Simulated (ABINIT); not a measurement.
# Quasiparticle gap of Ba2H3I (P-3m1) in ABINIT, part 3 of 3

Wanted: ground state, empty states, screening and self-energy for Ba2H3I (P-3m1).

ABINIT 10.8.3; PBEsol and many-body steps on it, plane waves. Known limits of the many-body steps: not at the basis limit; screening head approximate; coarse k mesh.

So far. Step 3 (Bands along the symmetry lines): The gap is 2.035 eV, −0.294 eV from the run before at this level. Step 4 (Empty states on the mesh, 3×3×1 mesh, 186 bands): On this mesh the gap is 2.382 eV. The earlier step found 2.329 eV, so this mesh misses an edge.

## (5) Screening, 3×3×1 mesh, 170 bands, screening to 98 eV

The RPA dielectric matrix is built and inverted for each q.

This step: RPA screening on PBEsol with spin-orbit coupling, plane waves, norm-conserving pseudopotentials.

run.abi reads:

```
acell 3*1.0 Angstrom
rprim 
  4.536403231722 0.000000000020 0.000000000000
  -2.268201615878 3.928640440471 0.000000000000
  0.000000000000 0.000000000000 8.119554120000
ntypat 3
znucl 56 1 53
natom 6
typat 1 1 2 2 2 3
xred 
  0.666666666667 0.333333333333 0.684719380000
  0.333333333333 0.666666666667 0.315280620000
  0.666666666667 0.333333333333 0.356100520000
  0.333333333333 0.666666666667 0.643899480000
  0.000000000000 0.000000000000 0.500000000000
  0.000000000000 0.000000000000 0.000000000000
pp_dirpath "pseudos"
pseudos "Ba.upf, H.upf, I.upf"
ecut 32
nspinor 2
ngkpt 3 3 1
nshiftk 1
shiftk 0 0 0
kptopt 1
chksymbreak 0
istwfk *1
occopt 1
irdwfk 1
optdriver 3
nband 170
ecuteps 3.6
inclvkb 0
awtr 1
symchi 1
indata_prefix "in"
outdata_prefix "out"
tmpdata_prefix "tmp"
```

Command:

```console
> OMP_NUM_THREADS=1 mpirun -n 4 abinit run.abi > log
```

Numbers of over 12 decimals in the logs are rounded to 6 here.

What it wrote:

```text
.Version 10.8.3 of ABINIT. v10.8.2 released Aug 2026.

 Symmetries : space group P-3 m 1 (#164); Bravais hP (primitive hexag.)
[... echo of the input left out ...]
== DATASET  1 ==================================================================
-   mpi_nproc: 4, omp_nthreads: 1 (-1 if OMP is not activated)

--- !DatasetInfo
iteration_state: {dtset: 1, }
dimensions: {natom: 6, nkpt: 3, mband: 170, nsppol: 1, nspinor: 2, nspden: 1, mpw: 8451, }
cutoff_energies: {ecut:  32.0, pawecutdg:  -1.0, }
electrons: {nelect:   3.00000000E+01, charge:   0.00000000E+00, occopt:   1.00000000E+00, tsmear:   1.00000000E-02, }

 SCREENING: Calculation of the susceptibility and dielectric matrices

 Based on a program developped by R.W. Godby, V. Olevano, G. Onida, and L. Reining.
 Incorporated in ABINIT by V. Olevano, G.-M. Rignanese, and M. Torrent.
.Using double precision arithmetic ; gwpc =  8

[... cell and pseudopotentials left out ...]
--------------------------------------------------------------------------------

 ==== K-mesh for the wavefunctions ====
 Number of points in the irreducible wedge :     3
[... list of points left out ...]
 Together with 12 symmetry operations and time-reversal symmetry
 yields     9 points in the full Brillouin Zone.

 ==== Q-mesh for the screening function ====
 Number of points in the irreducible wedge :     3
[... list of points left out ...]
 Together with 12 symmetry operations and time-reversal symmetry
 yields     9 points in the full Brillouin Zone.

 setmesh: FFT mesh size selected  =    25x   25x   54
          total number of points  =        33750

 vcoul_init : cutoff-mode = AUXILIARY_FUNCTION
 q-points for optical limit:   1
     1)      0.000010    0.000020    0.000030

- screening: taking advantage of time-reversal symmetry
- Maximum band index for partially occupied states nbvw = 30
- Remaining bands to be divided among processors   nbcw = 140
- Number of bands treated by each node ~35

 Number of electrons calculated from density =   30.0000; Expected =   30.0000
 average of density, n =  0.030721
 r_s =    1.9807
 omega_plasma =   16.9073 [eV]

 calculating chi0 at frequencies [eV] :
  1    0.000000E+00    0.000000E+00
  2    0.000000E+00    1.690732E+01

--------------------------------------------------------------------------------
  q-point number  1        q = ( 0.000000, 0.000000, 0.000000) [r.l.u.]
--------------------------------------------------------------------------------
[... chi0 elements left out ...]
 For q-point:  0.000010 0.000020 0.000030
  dielectric constant =   4.5778
  dielectric constant without local fields =   5.1917

  Average fulfillment of the sum rule on Im[epsilon] for q-point    1 :     77.77  [%]
[... wings left out ...]
  q-point number  2        q = ( 0.333333, 0.000000, 0.000000) [r.l.u.]
--------------------------------------------------------------------------------
[... chi0 elements left out ...]
  Average fulfillment of the sum rule on Im[epsilon] for q-point    2 :     83.96  [%]

 [... 1 further q-points ...]
```

Wall time 85 s (4 MPI ranks of Arm Neoverse N1, shared host); peak memory 1.3 GiB; 5.7 min of CPU time.

This step gave:

```
ε∞ with local fields, on this mesh, along the program's q direction : 4.578
the same without local fields                                       : 5.192
plasma frequency                                                    : 16.91 eV
plane waves in the screening matrix                                 : 337
```

Local fields lower ε∞ by 12 %. On a Γ-centred mesh this coarse the value itself is usually too large, while a short band sum pulls it down.

## (6) Self-energy, 3×3×1 mesh, 170 bands, screening to 98 eV

The self-energy is evaluated for the states that the input lists, and the levels follow from it, in one-shot runs by the linearised quasiparticle equation.

This step: G0W0 on PBEsol with spin-orbit coupling, plane waves, norm-conserving pseudopotentials.

Changes to run.abi since step 5:

```diff
@@ -28,8 +28,17 @@
 irdwfk 1
-optdriver 3
+optdriver 4
 nband 170
+gwcalctyp 0
+ecutsigx 32
+symsigma 0
+nkptgw 2
+kptgw 
+  0.0000000000 0.0000000000 0.0000000000
+  0.3333333333 0.3333333333 0.0000000000
+bdgw 
+  27 34
+  27 34
 ecuteps 3.6
-inclvkb 0
-awtr 1
-symchi 1
+irdscr 1
+ppmodel 1
 indata_prefix "in"
```

What it wrote:

```text
.Version 10.8.3 of ABINIT. v10.8.2 released Aug 2026.

 Symmetries : space group P-3 m 1 (#164); Bravais hP (primitive hexag.)
[... echo of the input left out ...]
== DATASET  1 ==================================================================
-   mpi_nproc: 4, omp_nthreads: 1 (-1 if OMP is not activated)

--- !DatasetInfo
iteration_state: {dtset: 1, }
dimensions: {natom: 6, nkpt: 3, mband: 170, nsppol: 1, nspinor: 2, nspden: 1, mpw: 8451, }
cutoff_energies: {ecut:  32.0, pawecutdg:  -1.0, }
electrons: {nelect:   3.00000000E+01, charge:   0.00000000E+00, occopt:   1.00000000E+00, tsmear:   1.00000000E-02, }

 SIGMA: Calculation of the GW corrections

 Based on a program developped by R.W. Godby, V. Olevano, G. Onida, and L. Reining.
 Incorporated in ABINIT by V. Olevano, G.-M. Rignanese, and M. Torrent.
.Using double precision arithmetic ; gwpc =  8

[... cell and pseudopotentials left out ...]
--------------------------------------------------------------------------------

 ==== K-mesh for the wavefunctions ====
 Number of points in the irreducible wedge :     3
[... list of points left out ...]
 Together with 12 symmetry operations and time-reversal symmetry
 yields     9 points in the full Brillouin Zone.

 ==== Q-mesh for screening function ====
 Number of points in the irreducible wedge :     3
[... list of points left out ...]
 Together with 12 symmetry operations and time-reversal symmetry
 yields     9 points in the full Brillouin Zone.

 vcoul_init : cutoff-mode = AUXILIARY_FUNCTION
 q-points for optical limit:   1
     1)      0.000010    0.000020    0.000030
 setmesh: FFT mesh size selected  =    40x   40x   80
          total number of points  =       128000

 Number of electrons calculated from density =   30.0000; Expected =   30.0000
 average of density, n =  0.030721
 r_s =    1.9807
 omega_plasma =   16.9073 [eV]

 === KS Band Gaps ===
  >>>> For spin  1
   Minimum direct gap =   2.5459 [eV], located at k-point      :   0.0000  0.0000  0.0000
   Fundamental gap    =   2.3820 [eV], Top of valence bands at :   0.0000  0.0000  0.0000
                                       Bottom of conduction at :   0.3333  0.3333  0.0000
 SIGMA fundamental parameters:
 PLASMON POLE MODEL  1
 number of plane-waves for SigmaX                 8427
 number of plane-waves for SigmaC and W            337
 number of plane-waves for wavefunctions          8427
 number of bands                                   170
 number of independent spin polarizations            1
 number of spinorial components                      2
 number of k-points in IBZ                           3
 number of q-points in IBZ                           3
 number of symmetry operations                      12
 number of k-points in BZ                            9
 number of q-points in BZ                            9
 number of frequencies for dSigma/dE                 9
 frequency step for dSigma/dE [eV]                0.25
 number of omega for Sigma on real axis              0
 max omega for Sigma on real axis  [eV]           0.00
 zcut for avoiding poles [eV]                     0.10

 EPSILON^-1 parameters (SCR file):
 dimension of the eps^-1 matrix on file            337
 dimension of the eps^-1 matrix used               337
 number of plane-waves for wavefunctions          8427
 number of bands                                   170
 number of q-points in IBZ                           3
 number of frequencies                               2
 number of real frequencies                          1
 number of imag frequencies                          1

 matrix elements of self-energy operator (all in [eV])

 Perturbative Calculation

--- !SelfEnergy_ee
iteration_state: {dtset: 1, }
kpoint     : [   0.000,    0.000,    0.000, ]
spin       : 1
KS_gap     :    2.546
QP_gap     :    3.979
Delta_QP_KS:    1.433
data: !SigmaeeData |
     Band     E0 <VxcDFT>   SigX SigC(E0)      Z dSigC/dE  Sig(E)    E-E0       E
       27   1.977 -11.025 -13.871   2.081   0.802  -0.248 -11.639  -0.613   1.364
       28   1.977 -11.025 -13.871   2.081   0.802  -0.248 -11.639  -0.613   1.364
       29   3.972 -10.492 -13.157   1.971   0.774  -0.291 -11.030  -0.537   3.435
       30   3.972 -10.492 -13.157   1.971   0.774  -0.291 -11.030  -0.537   3.435
       31   6.518  -8.322  -3.975  -3.253   0.819  -0.221  -7.426   0.896   7.414
       32   6.518  -8.322  -3.975  -3.253   0.819  -0.221  -7.426   0.896   7.414
       33   6.567  -9.408  -4.749  -3.300   0.813  -0.230  -8.303   1.105   7.672
       34   6.567  -9.408  -4.749  -3.300   0.813  -0.230  -8.303   1.105   7.672

--- !SelfEnergy_ee
iteration_state: {dtset: 1, }
kpoint     : [   0.333,    0.333,    0.000, ]
spin       : 1
KS_gap     :    4.153
QP_gap     :    5.763
Delta_QP_KS:    1.609
data: !SigmaeeData |
     Band     E0 <VxcDFT>   SigX SigC(E0)      Z dSigC/dE  Sig(E)    E-E0       E
       27   2.127 -10.829 -14.191   2.523   0.771  -0.296 -11.476  -0.647   1.480
       28   2.127 -10.829 -14.191   2.523   0.771  -0.296 -11.476  -0.647   1.480
       29   2.201 -10.854 -14.173   2.493   0.771  -0.297 -11.491  -0.636   1.564
       30   2.201 -10.854 -14.173   2.493   0.771  -0.297 -11.491  -0.636   1.564
       31   6.354  -8.680  -4.210  -3.276   0.815  -0.227  -7.707   0.973   7.327
       32   6.354  -8.680  -4.210  -3.276   0.815  -0.227  -7.707   0.973   7.327
       33   6.365  -8.655  -4.188  -3.279   0.815  -0.227  -7.686   0.969   7.334
       34   6.365  -8.655  -4.188  -3.279   0.815  -0.227  -7.686   0.969   7.334

== END DATASET(S) ==============================================================
================================================================================

 -outvars: echo values of variables after computation  --------
           etotal      0.0000000000E+00
            nband         170
             nkpt           3
          spgroup         164
 [... the other variables as echoed above ...]

 Calculation completed.
```

Elapsed: 2.6 min, on 4 MPI ranks; peak memory 1.4 GiB; 11 min of CPU time.

Numbers from this step:

- G0W0 gap on the points computed: 3.892 eV
- starting gap on the mesh: 2.382 eV
- k of the valence top: 0, 0, 0
- k of the conduction bottom: 0.3333, 0.3333, 0
- Z at the valence top: 0.774
- Z at the conduction bottom: 0.815
- least direct G0W0 gap on the computed points: 3.979 eV

The gap on the mesh goes from 2.38 eV to 3.89 eV, a correction of +1.51 eV. The start differs from the 2.33 eV found before because the two sample other k points.

Limits: finite bands, cutoff and mesh; screening head approximate; coarse k mesh. v1 is the top filled band, c1 the lowest empty one. The levels before and after the correction (eV, zero at the valence-band top of each column):

```
           conduction bottom  valence top
Kohn-Sham               2.38         0.00
     G0W0               3.89         0.00
```

```
                           level  energy (eV)
Kohn-Sham                   Γ v3       -1.995
Kohn-Sham                Γ v2-v1        0.000
Kohn-Sham                Γ c1-c2        2.546
Kohn-Sham                   Γ c3        2.595
Kohn-Sham     (0.333 0.333 0) v3       -1.845
Kohn-Sham  (0.333 0.333 0) v2-v1       -1.771
Kohn-Sham  (0.333 0.333 0) c1-c2        2.382
Kohn-Sham     (0.333 0.333 0) c3        2.393
     G0W0                   Γ v3       -2.071
     G0W0                Γ v2-v1        0.000
     G0W0                Γ c1-c2        3.979
     G0W0                   Γ c3        4.237
     G0W0     (0.333 0.333 0) v3       -1.955
     G0W0  (0.333 0.333 0) v2-v1       -1.871
     G0W0  (0.333 0.333 0) c1-c2        3.892
     G0W0     (0.333 0.333 0) c3        3.899
```

## (7) Where the time went

Times are wall times on 4 MPI ranks of Arm Neoverse N1, shared host, good to a factor of about two.

```
                          step     time  share  memory (GiB)
                  ground state  4.5 min   18 %           0.5
bands along the symmetry lines  8.8 min   35 %          0.81
      empty states on the mesh  7.7 min   31 %          0.49
                     screening     85 s    6 %           1.3
                   self-energy  2.6 min   11 %           1.4
```

## (8) Outcome

```json
{
 "PBEsol gap": "2.04 eV, indirect",
 "G0W0 gap on the mesh": "3.89 eV",
 "G0W0 gap over the zone (rigid shift)": "3.55 eV",
 "GW settings": "3×3×1 mesh, 170 bands, screening to 98 eV, Godby-Needs plasmon pole",
 "known limits": "not at the basis limit; screening head approximate; coarse k mesh"
}
```

What this shows: G0W0 moves the gap on the mesh from 2.38 eV to 3.89 eV (+1.51 eV), with Z of 0.77 and 0.81 at the edges. The mesh misses the band edges by 0.35 eV in all; a rigid shift gives 3.55 eV for the zone. Local fields lower the RPA ε∞ on this mesh from 5.19 to 4.58; a Γ-centred mesh this coarse tends to raise both, most where the direct gap is narrow, while a short band sum lowers them. Only 2 of the mesh's irreducible points were corrected, so a valley elsewhere could overtake. Bands and cutoff are finite, so the gap is not at the basis limit. The miss can reach some tenths of an eV and take either sign; the mesh is an error of its own. In the G0W0 run levels were corrected at 2 k points alone, so a gap called «on the mesh» is the least over those, and an edge elsewhere would be missed. A denser mesh or path gives a starting gap of 2.04 eV: the GW mesh misses a band edge, so its gaps are not the fundamental one. The 3×3×1 mesh is coarse for this cell, which bears on the long-range parts of exchange and screening. The long-wavelength limit of the screening leaves out the non-local commutator, which shifts ε∞.

[Paths, hosts, dates, memory and timing lines, banners, echoed tables and standing remarks are left out of the program output.]

[Logs are printed without paths, hosts, clocks, repeated set-up lines and the standing remarks that a program may print on its own settings, such as how far it seeks lower states.]

[Runs of the session that timed out or met a known fault of the program may be left out.]

[Hosts, paths, dates, database ids (printed as entryN), source tags and the programs' standing remarks are cut or masked in the printed files.]

[G0W0 gaps are taken among the corrected bands and points alone; a level outside them can change the order at an edge.]

[Where the unnamed code stands beside ABINIT at settings called matched, ABINIT's density can come from a denser mesh and the files from another edition; pairs whose starting gaps differed by over 0.03 eV were left out, so agreement reads better than it is.]
